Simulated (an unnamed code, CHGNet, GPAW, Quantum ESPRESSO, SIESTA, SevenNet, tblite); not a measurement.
# P3N5 (Imm2) (96 atoms) in other programs, against a plane-wave reference

Wanted: errors of other methods on P3N5 (Imm2) (96 atoms). A plane-wave run serves as the reference.

Method: Kohn-Sham DFT, PBE, PAW, plane waves, in the unnamed code.

### Step 1. The starting structure

The cell holds 96 atoms: 36 P and 60 N. Cell: a = 7.839 Å, b = 12.872 Å, c = 8.801 Å, α = 90.0°, β = 90.0°, γ = 90.0°. It derives from P3N5 (Imm2), repeated 3×1×2. P3N5, space group Imm2, structure from the Crystallography Open Database, 3 x 1 x 2 conventional cells; positions as listed. Then every atom was moved at random, 0.02 Å r.m.s. a Cartesian component.

### Step 2. Reference: unnamed code, plane waves

The PAW files are the set soft_2.

File input.yaml:

```yaml
crystal:
  lattice:
    - [7.8393, 0.0, 0.0]
    - [0.0, 12.8721, 0.0]
    - [0.0, 0.0, 8.8006]
  atoms:
    - { symbol: P, position: [0.99881, 0.32021, 0.26868] }
    - { symbol: P, position: [0.00218, 0.68041, 0.26958] }
    - { symbol: P, position: [0.16772, 0.81976, 0.02129] }
    - { symbol: P, position: [0.16417, 0.18182, 0.01962] }
    [... 86 atom lines left out ...]
    - { symbol: "N", position: [0.83092, 0.0015, 0.74508] }
    - { symbol: "N", position: [0.66804, 0.49824, 0.99062] }
    - { symbol: "N", position: [0.66704, 0.22313, 0.64134] }
    - { symbol: "N", position: [0.66921, 0.77413, 0.63792] }
    - { symbol: "N", position: [0.83343, 0.72904, 0.89243] }
    - { symbol: "N", position: [0.83163, 0.27508, 0.89143] }
kpoints:
  mp_grid: { grid: [1, 1, 1] }
hamiltonian:
  xc: pbe
scf:
  occupations: { method: fermi_dirac, width: 0.05 }
output:
  forces: true
  eigenvalues: true
  populations: true
  stress: true
```

Command:

```bash
$ dft run input.yaml --threads 4 --pin off --max-ram 8192MiB --backend cpu --events-out ev --progress --plain --runs-dir out
```

Output:

```text
[...]
Pseudopotentials: kind: paw
Pseudopotential: P, paw, valence charge 5, recommended cutoff 420 eV (normal), P.paw
Pseudopotential: N, paw, valence charge 5, recommended cutoff 420 eV (normal), N.paw
[... 5 lines on functional and potentials left out ...]
Crystal: 96 atoms, lattice volume = 888.053 Å³
Basis set: ecut = 420 eV, 17309 PW (Γ), exchange–correlation on 108×180×120 points (8 copies of the dense FFT grid, shifted against one another)
Bands: 336, of which v1, the nominal top of the filled ones, is band 240 counted from 1 (239 counted from 0)
Symmetry: 1 space group operations
Space group: P1 (ITA 1), of the structure as read, at distance tolerance 9.6e-5 Å
k-points: 1
[... 5 lines on functional and potentials left out ...]
Initial density: superposition of atomic densities (neutral atoms: chi_scale 0, normalization atom), corrected by the library's trained network
Initial wavefunctions: pseudopotential atomic-orbital guess
[...]
SCF iter   1: F=—  HF=-50250.474574 eV  |F-HF|=—  |Δ(HF+E_count)|=         —  Δρ=8.63e-3  dr2=3.99e-1  ethr=1.77e-3  ⟨swp⟩=7.0  Hψ=1762  notcnv=0  defer=47
preconditioner: auto → Resta (q_TF=auto, 2.462 Å⁻¹)  ε∞=4.3  [insulator: Δε(μ)=2.612 eV  Ē_g=14.916 eV  σ=0.050 eV  W_gap=1.00  n_scr=218 (ndim 8)  ℏωp=27.3 eV  f_vac=0.000  D(μ)=0.00/eV (n_scr^D=0)  ε∞_Penn≈4.3]
[...]
SCF iter   6: F=—  HF=-50250.452412 eV  |F-HF|=—  |Δ(HF+E_count)|=   3.14e-4  Δρ=1.03e-5  dr2=9.81e-7  ethr=3.09e-9  ⟨swp⟩=2.0  Hψ=492  notcnv=0  defer=80
SCF iter   7: F=-50250.452412 eV  HF=-50250.452412 eV  |F-HF|=1.74e-8  |Δ(HF+E_count)|=   3.58e-7  Δρ=3.22e-6  dr2=8.55e-8  ethr=2.08e-11  ⟨swp⟩=22.0  Hψ=2393  notcnv=0
SCF 1 converged in 7 iterations: F = -50250.452412 eV  dr2 = 8.55e-8
[...]
SCF converged after 7 iterations
Free energy (F): -50250.452412 eV
Harris-Foulkes:  -50250.452412 eV  (|F-HF|=1.74e-8)
Internal energy: -50250.452412 eV  (E = F + TS)
E sigma→0 (E₀):  -50250.452412 eV
Fermi energy:    11.569388 eV
--- Per-component energies (eV) ---
[...]
Σ components = -50250.452412   (vs F -50250.452412, Δ=0.00e0)
--- Forces (eV/Å), atoms counted from 1 ---
  atom   1  P      1.24787386    -1.77691127     2.27377364
  atom   2  P     -0.43182854     1.16636273     2.60893762
  atom   3  P     -0.79435518    -2.60053102     1.74998299
  atom   4  P      0.36199716     0.57726893     2.39956729
[...]
atom  96  N      0.62819989     1.26397306    -1.63222398
  max |Σ_I F_I| component: 7.16e-5 eV/Å
--- Stress (GPa, compression-positive) ---
       13.385035       0.371633       1.390881
        0.371633       7.488172       0.422649
        1.390879       0.422648       1.971901
  P = ⅓ Tr σ = 7.6150 GPa (76.150 kbar)
--- Band table (eV) ---
  k-point 0: bands = ["-11.4119", "-11.1122", "-10.6455", "-10.6393", [... 320 levels ...], "18.7937", "18.8403", "19.0090", "19.0366", "19.0663", "19.1696", "19.1941", "19.2546", "19.2698", "19.3371", "19.3574", "19.3743"]
--- Löwdin populations: 96 sites ---
  site symbol       q [e]
     0      P      3.2135
     1      P      3.2117
     2      P      3.2207
[...]
95      N      5.8910
  spilling = 0.021186 (of n_electrons = 480.000000)
```

Run time: 11 s. Hardware: 4 threads of Arm Neoverse V2, shared host; peak memory 1.1 GiB; 42 s of CPU time.

Numbers from this run:

* free energy: -50250.4524 eV
* free energy per atom: -523.4422 eV/atom
* SCF cycles: 7
* pressure: 7.615 GPa
* r.m.s. force component: 1.296 eV/Å
* longest force: 3.88 eV/Å
* Fermi energy: 11.57 eV
* gap (highest filled to lowest empty level): 2.546 eV
* spilling of the projection: 0.02119

Neighbours are counted within 2.17 Å (N-P).

Length of the force by element and coordination:

| element | coordination | atoms | mean length of the force (eV/Å) | spread | least | most |
| --- | --- | --- | --- | --- | --- | --- |
| N | all | 60 | 1.91 | 0.911 | 0.413 | 3.88 |
| N | 2 | 12 | 1.70 | 0.893 | 0.429 | 3.66 |
| N | 3 | 48 | 1.97 | 0.908 | 0.413 | 3.88 |
| P | all | 36 | 2.30 | 0.823 | 0.608 | 3.65 |
| P | 4 | 12 | 1.79 | 0.994 | 0.608 | 3.59 |
| P | 5 | 24 | 2.55 | 0.571 | 1.55 | 3.65 |

The levels nearest the highest filled one (over half full), pooled over k-points and spins:

| level less the highest filled one (eV) | occupation |
| --- | --- |
| -0.793 | 2 |
| -0.720 | 2 |
| -0.647 | 2 |
| -0.519 | 2 |
| -0.395 | 2 |
| 0 | 2 |
| 2.55 | 0 |
| 2.73 | 0 |
| 2.76 | 0 |
| 2.79 | 0 |
| 2.95 | 0 |
| 3.03 | 0 |

The run ends at a pressure of 7.62 GPa, with forces up to 3.9 eV/Å.

### Step 3. Local order

Density 3.66 g/cm³, 9.251 Å³ an atom.

g(r), total and by pair (bins of 0.1 Å):

| r (Å) | total | N-N | N-P | P-P |
| --- | --- | --- | --- | --- |
| 1.45 | 0.00 | 0.00 | 0.00 | 0.00 |
| 1.55 | 0.81 | 0.00 | 1.73 | 0.00 |
| 1.65 | 3.30 | 0.00 | 7.05 | 0.00 |
| 1.75 | 4.24 | 0.00 | 9.04 | 0.00 |
| 1.85 | 0.55 | 0.00 | 1.18 | 0.00 |
| 1.95 | 0.00 | 0.00 | 0.00 | 0.00 |
| 2.05 | 0.00 | 0.00 | 0.00 | 0.00 |
| 2.15 | 0.13 | 0.33 | 0.00 | 0.00 |
| 2.25 | 0.61 | 1.57 | 0.00 | 0.00 |
| 2.35 | 0.00 | 0.00 | 0.00 | 0.00 |
| 2.45 | 0.00 | 0.00 | 0.00 | 0.00 |
| 2.55 | 1.23 | 2.49 | 0.00 | 1.82 |
| 2.65 | 3.72 | 8.10 | 0.00 | 3.93 |
| 2.75 | 0.62 | 1.58 | 0.00 | 0.00 |
| 2.85 | 0.00 | 0.00 | 0.00 | 0.00 |
| 2.95 | 0.03 | 0.00 | 0.07 | 0.00 |
| 3.05 | 2.14 | 0.79 | 2.14 | 5.90 |
| 3.15 | 2.25 | 1.51 | 2.03 | 5.00 |
| 3.25 | 0.80 | 1.30 | 0.63 | 0.00 |
| 3.35 | 0.74 | 1.09 | 0.66 | 0.00 |
| 3.45 | 1.17 | 1.47 | 1.27 | 0.00 |
| 3.55 | 0.18 | 0.03 | 0.36 | 0.00 |
| 3.65 | 0.76 | 0.03 | 1.60 | 0.00 |
| 3.75 | 1.00 | 1.19 | 1.14 | 0.00 |
| 3.85 | 0.72 | 0.11 | 1.06 | 1.31 |
| 3.95 | 1.27 | 0.00 | 2.08 | 2.12 |
| 4.05 | 1.03 | 0.07 | 2.15 | 0.00 |
| 4.15 | 1.49 | 1.03 | 1.88 | 1.45 |
| 4.25 | 0.87 | 0.00 | 1.84 | 0.06 |
| 4.35 | 1.32 | 0.62 | 1.98 | 1.03 |
| 4.45 | 0.84 | 1.05 | 0.61 | 1.00 |
| 4.55 | 2.04 | 4.99 | 0.19 | 0.00 |
| 4.65 | 0.86 | 0.85 | 0.95 | 0.60 |
| 4.75 | 0.79 | 1.04 | 0.48 | 1.10 |
| 4.85 | 0.86 | 0.69 | 0.00 | 4.18 |
| 4.95 | 0.45 | 0.64 | 0.00 | 1.39 |
| 5.05 | 0.67 | 1.41 | 0.00 | 0.85 |
| 5.15 | 1.67 | 2.51 | 0.75 | 2.39 |
| 5.25 | 1.15 | 1.30 | 1.02 | 1.19 |
| 5.35 | 1.00 | 0.62 | 0.90 | 2.39 |
| 5.45 | 1.15 | 0.07 | 2.29 | 0.33 |
| 5.55 | 0.85 | 0.16 | 1.46 | 0.74 |
| 5.65 | 1.09 | 1.08 | 1.39 | 0.10 |
| 5.75 | 0.75 | 1.50 | 0.36 | 0.00 |

Bonds by pair of elements; cutoffs follow the first minimum of g(r), held within bounds set by covalent radii, and pairs that aren't listed don't count as bonded:

| pair A-B | cutoff (Å) | bonds | mean length (Å) | spread (Å) | shortest (Å) | B about A | A about B |
| --- | --- | --- | --- | --- | --- | --- | --- |
| N-P | 2.17 | 168 | 1.70 | 0.067 | 1.53 | 2.8 | 4.67 |

How many atoms have how many bonded neighbours:

| element | mean | 2 | 3 | 4 | 5 |
| --- | --- | --- | --- | --- | --- |
| N | 2.8 | 12 | 48 | 0 | 0 |
| P | 4.67 | 0 | 0 | 12 | 24 |

Rings of the network by King's shortest-path rule, up to 12 atoms, one path for each pair of neighbours; H, halogens, alkali and alkaline-earth atoms are left out, and the last column divides by all other atoms, bonded or not:

| ring size (atoms) | rings | per network atom |
| --- | --- | --- |
| 4 | 24 | 0.25 |
| 6 | 72 | 0.75 |
| 8 | 59 | 0.615 |
| 10 | 12 | 0.125 |

### Step 4. What was run beside it

The programs:
- CHGNet: machine-learned potential, published weights.
- GPAW 26.7.0: PAW with atomic orbitals (LCAO), plane waves or a real-space grid of spacing h.
- Quantum ESPRESSO 7.5: plane waves; labels (QE) give functional, pseudopotential set and cutoffs of waves/density.
- SIESTA 5.4.2: numerical atomic orbitals, whose automatically made sets are far from complete, with PseudoDojo norm-conserving potentials that we converted to its format (checked against plane waves on the same files for H, C, O, Si, Ge and Ca alone); labels give functional, basis size, energy shift and mesh cutoff.
- SevenNet: machine-learned potential, published weights.
- tblite 0.8.0: extended tight binding, driven from Python.

All use the same cell and atoms; the electronic-structure runs use the same k-mesh, and an electronic temperature of 580 K (0.05 eV) where levels are smeared.

Differences are against the plane-wave reference, forces as r.m.s. over components; share is that over the reference's r.m.s. force, slope the least-squares factor from reference forces to these. Total energies of different programs have different zeros and aren't compared.

| run | Δ force, r.m.s. (meV/Å) | share (%) | slope | Δ pressure (GPa) | Δ gap (eV) | cores | CPU time | memory (GiB) |
| --- | --- | --- | --- | --- | --- | --- | --- | --- |
| reference | - | - | - | - | - | 4 | 42 s | 1.1 |
| CHGNet r2SCAN potential | 280 | 21.6 | 0.922 | -9.54 | - | - | - | - |
| GPAW PBE, LCAO dzp, h 0.18 Å | 300 | 23.1 | 1.075 | - | -0.0946 | - | - | - |
| GPAW PBE, LCAO dzp, h 0.28 Å (coarse) | 1637 | 126 | 0.931 | - | -0.116 | - | - | - |
| GPAW PBE, LCAO sz(dzp), h 0.18 Å (coarse) | 1569 | 121 | 1.245 | - | 0.238 | - | - | - |
| GPAW PBE, grid h 0.2 Å | 114 | 8.8 | 1.028 | - | -0.0018 | - | - | - |
| QE PBE, sssp-1.3.0-efficiency, 60/480 Ry | 27.6 | 2.13 | 1.012 | 0.381 | -0.0042 | - | - | - |
| SIESTA PBE, DZP, shift 0.01 Ry, mesh 500 Ry | 177 | 13.7 | 1.065 | 4.68 | -0.197 | - | - | - |
| SIESTA PBE, DZP, shift 0.04 Ry, mesh 500 Ry (coarse) | 175 | 13.5 | 1.057 | -11.2 | -0.0838 | - | - | - |
| SevenNet 0 potential | 392 | 30.3 | 0.922 | -0.908 | - | - | - | - |
| SevenNet l3i5 potential | 136 | 10.5 | 0.956 | -2.28 | - | - | - | - |
| tblite GFN1-xTB | 752 | 58.1 | 0.715 | 10.4 | - | - | - | - |
| tblite GFN2-xTB | 627 | 48.4 | 0.740 | -1.25 | - | - | - | - |

Rows marked coarse were listed beforehand as settings not expected to be converged; some can still land near the reference.

CPU time is summed over cores on a shared host, where runs went side by side, so it is rough.

Mean charges by element (e), by run and scheme:

| run | scheme | P | N |
| --- | --- | --- | --- |
| SIESTA PBE, DZP, shift 0.01 Ry, mesh 500 Ry | Hirshfeld | +0.37 | -0.22 |
| tblite GFN1-xTB | Mulliken | +0.42 | -0.25 |
| tblite GFN2-xTB | Mulliken | +0.48 | -0.29 |

Within one program, basis, potentials and functional, energies share a zero. Each run against its twin at the usual cutoff or grid and solver:

| run | twin | Δ energy (meV/atom) | Δ force, r.m.s. (meV/Å) |
| --- | --- | --- | --- |
| GPAW PBE, LCAO dzp, h 0.28 Å | LCAO dzp, h 0.18 Å | 888 | 1607 |

### Step 5. What came out

```yaml
reference_r_m_s_force_component: 1.30 eV/Å
nearest_in_forces: QE PBE, sssp-1.3.0-efficiency, 60/480 Ry, 2.1 %
farthest_in_forces: GPAW PBE, LCAO dzp, h 0.28 Å (coarse), 126 %
```

In words: PBE on plane waves or a grid with other potentials, cutoffs or grids, coarse settings apart, differs from the reference by 2.1 % (QE PBE, sssp-1.3.0-efficiency, 60/480 Ry) to 8.8 % (GPAW PBE, grid h 0.2 Å) of the r.m.s. force; this holds the reference's own error, so differences of a few per cent don't tell which side is nearer the exact PBE result (QE's 60 Ry are 816 eV, against the reference's 420 eV). The PBE runs in local orbitals, coarse settings apart, differ by 14 % (SIESTA PBE, DZP, shift 0.01 Ry, mesh 500 Ry) to 23 % (GPAW PBE, LCAO dzp, h 0.18 Å); basis, grid and potentials can all enter. Tight binding differs by 48 % (tblite GFN2-xTB) to 58 % (tblite GFN1-xTB); it is another model, with fitted parameters of its own, and the xTB methods hold dispersion. Machine-learned potentials differ by 11 % (SevenNet l3i5 potential) to 30 % (SevenNet 0 potential); they were trained on other programs' data, some at another functional. Runs with settings chosen to be coarse differ by 13 % (SIESTA PBE, DZP, shift 0.04 Ry, mesh 500 Ry) to 126 % (GPAW PBE, LCAO dzp, h 0.28 Å), their programs' other errors included. At the same functional, gaps differ from the reference's 2.55 eV by between -0.20 and +0.24 eV. These are spacings on the run's k-points, which needn't hold the band edges. In pressure, SIESTA PBE, DZP, shift 0.04 Ry, mesh 500 Ry misses by -11.2 GPa, at the same functional. Charges hang on model, scheme and program or settings: among these rows the mean for P runs from +0.37 to +0.48 e. In the reference: filled and empty levels are parted by 2.55 eV at Γ alone; the mesh holds the band edges only if they fold onto it, so the gap at this level can be narrower or closed, while semilocal functionals tend to narrow gaps against experiment. In the reference: for some of the pairs, g(r) has its first main peak near 2.64 Å (N-N) and 1.70 Å (N-P). Periodic xTB results under one method name differ between programs and library versions. Machine-learned potentials mimic data converged in k, so the reference's own k-point error enters their differences. The reference's stress is far from hydrostatic: its diagonal is 13.4, 7.5, 2.0 GPa, compression counted positive. The reference's pressure of 7.6 GPa belongs to a cell and atoms that aren't relaxed at this level. The electronic-structure runs sample only Γ, in a cell whose shortest periodic width is 8 Å.

[Also dropped from logs without a mark: logging warnings of Python, and SIESTA's first energy breakdown and zero terms.]

[Logs are printed without paths, hosts, clocks, repeated set-up lines and the standing remarks that a program may print on its own settings, such as how far it seeks lower states.]

[Hosts, paths, dates, database ids (printed as entryN), source tags and the programs' standing remarks are cut or masked in the printed files.]
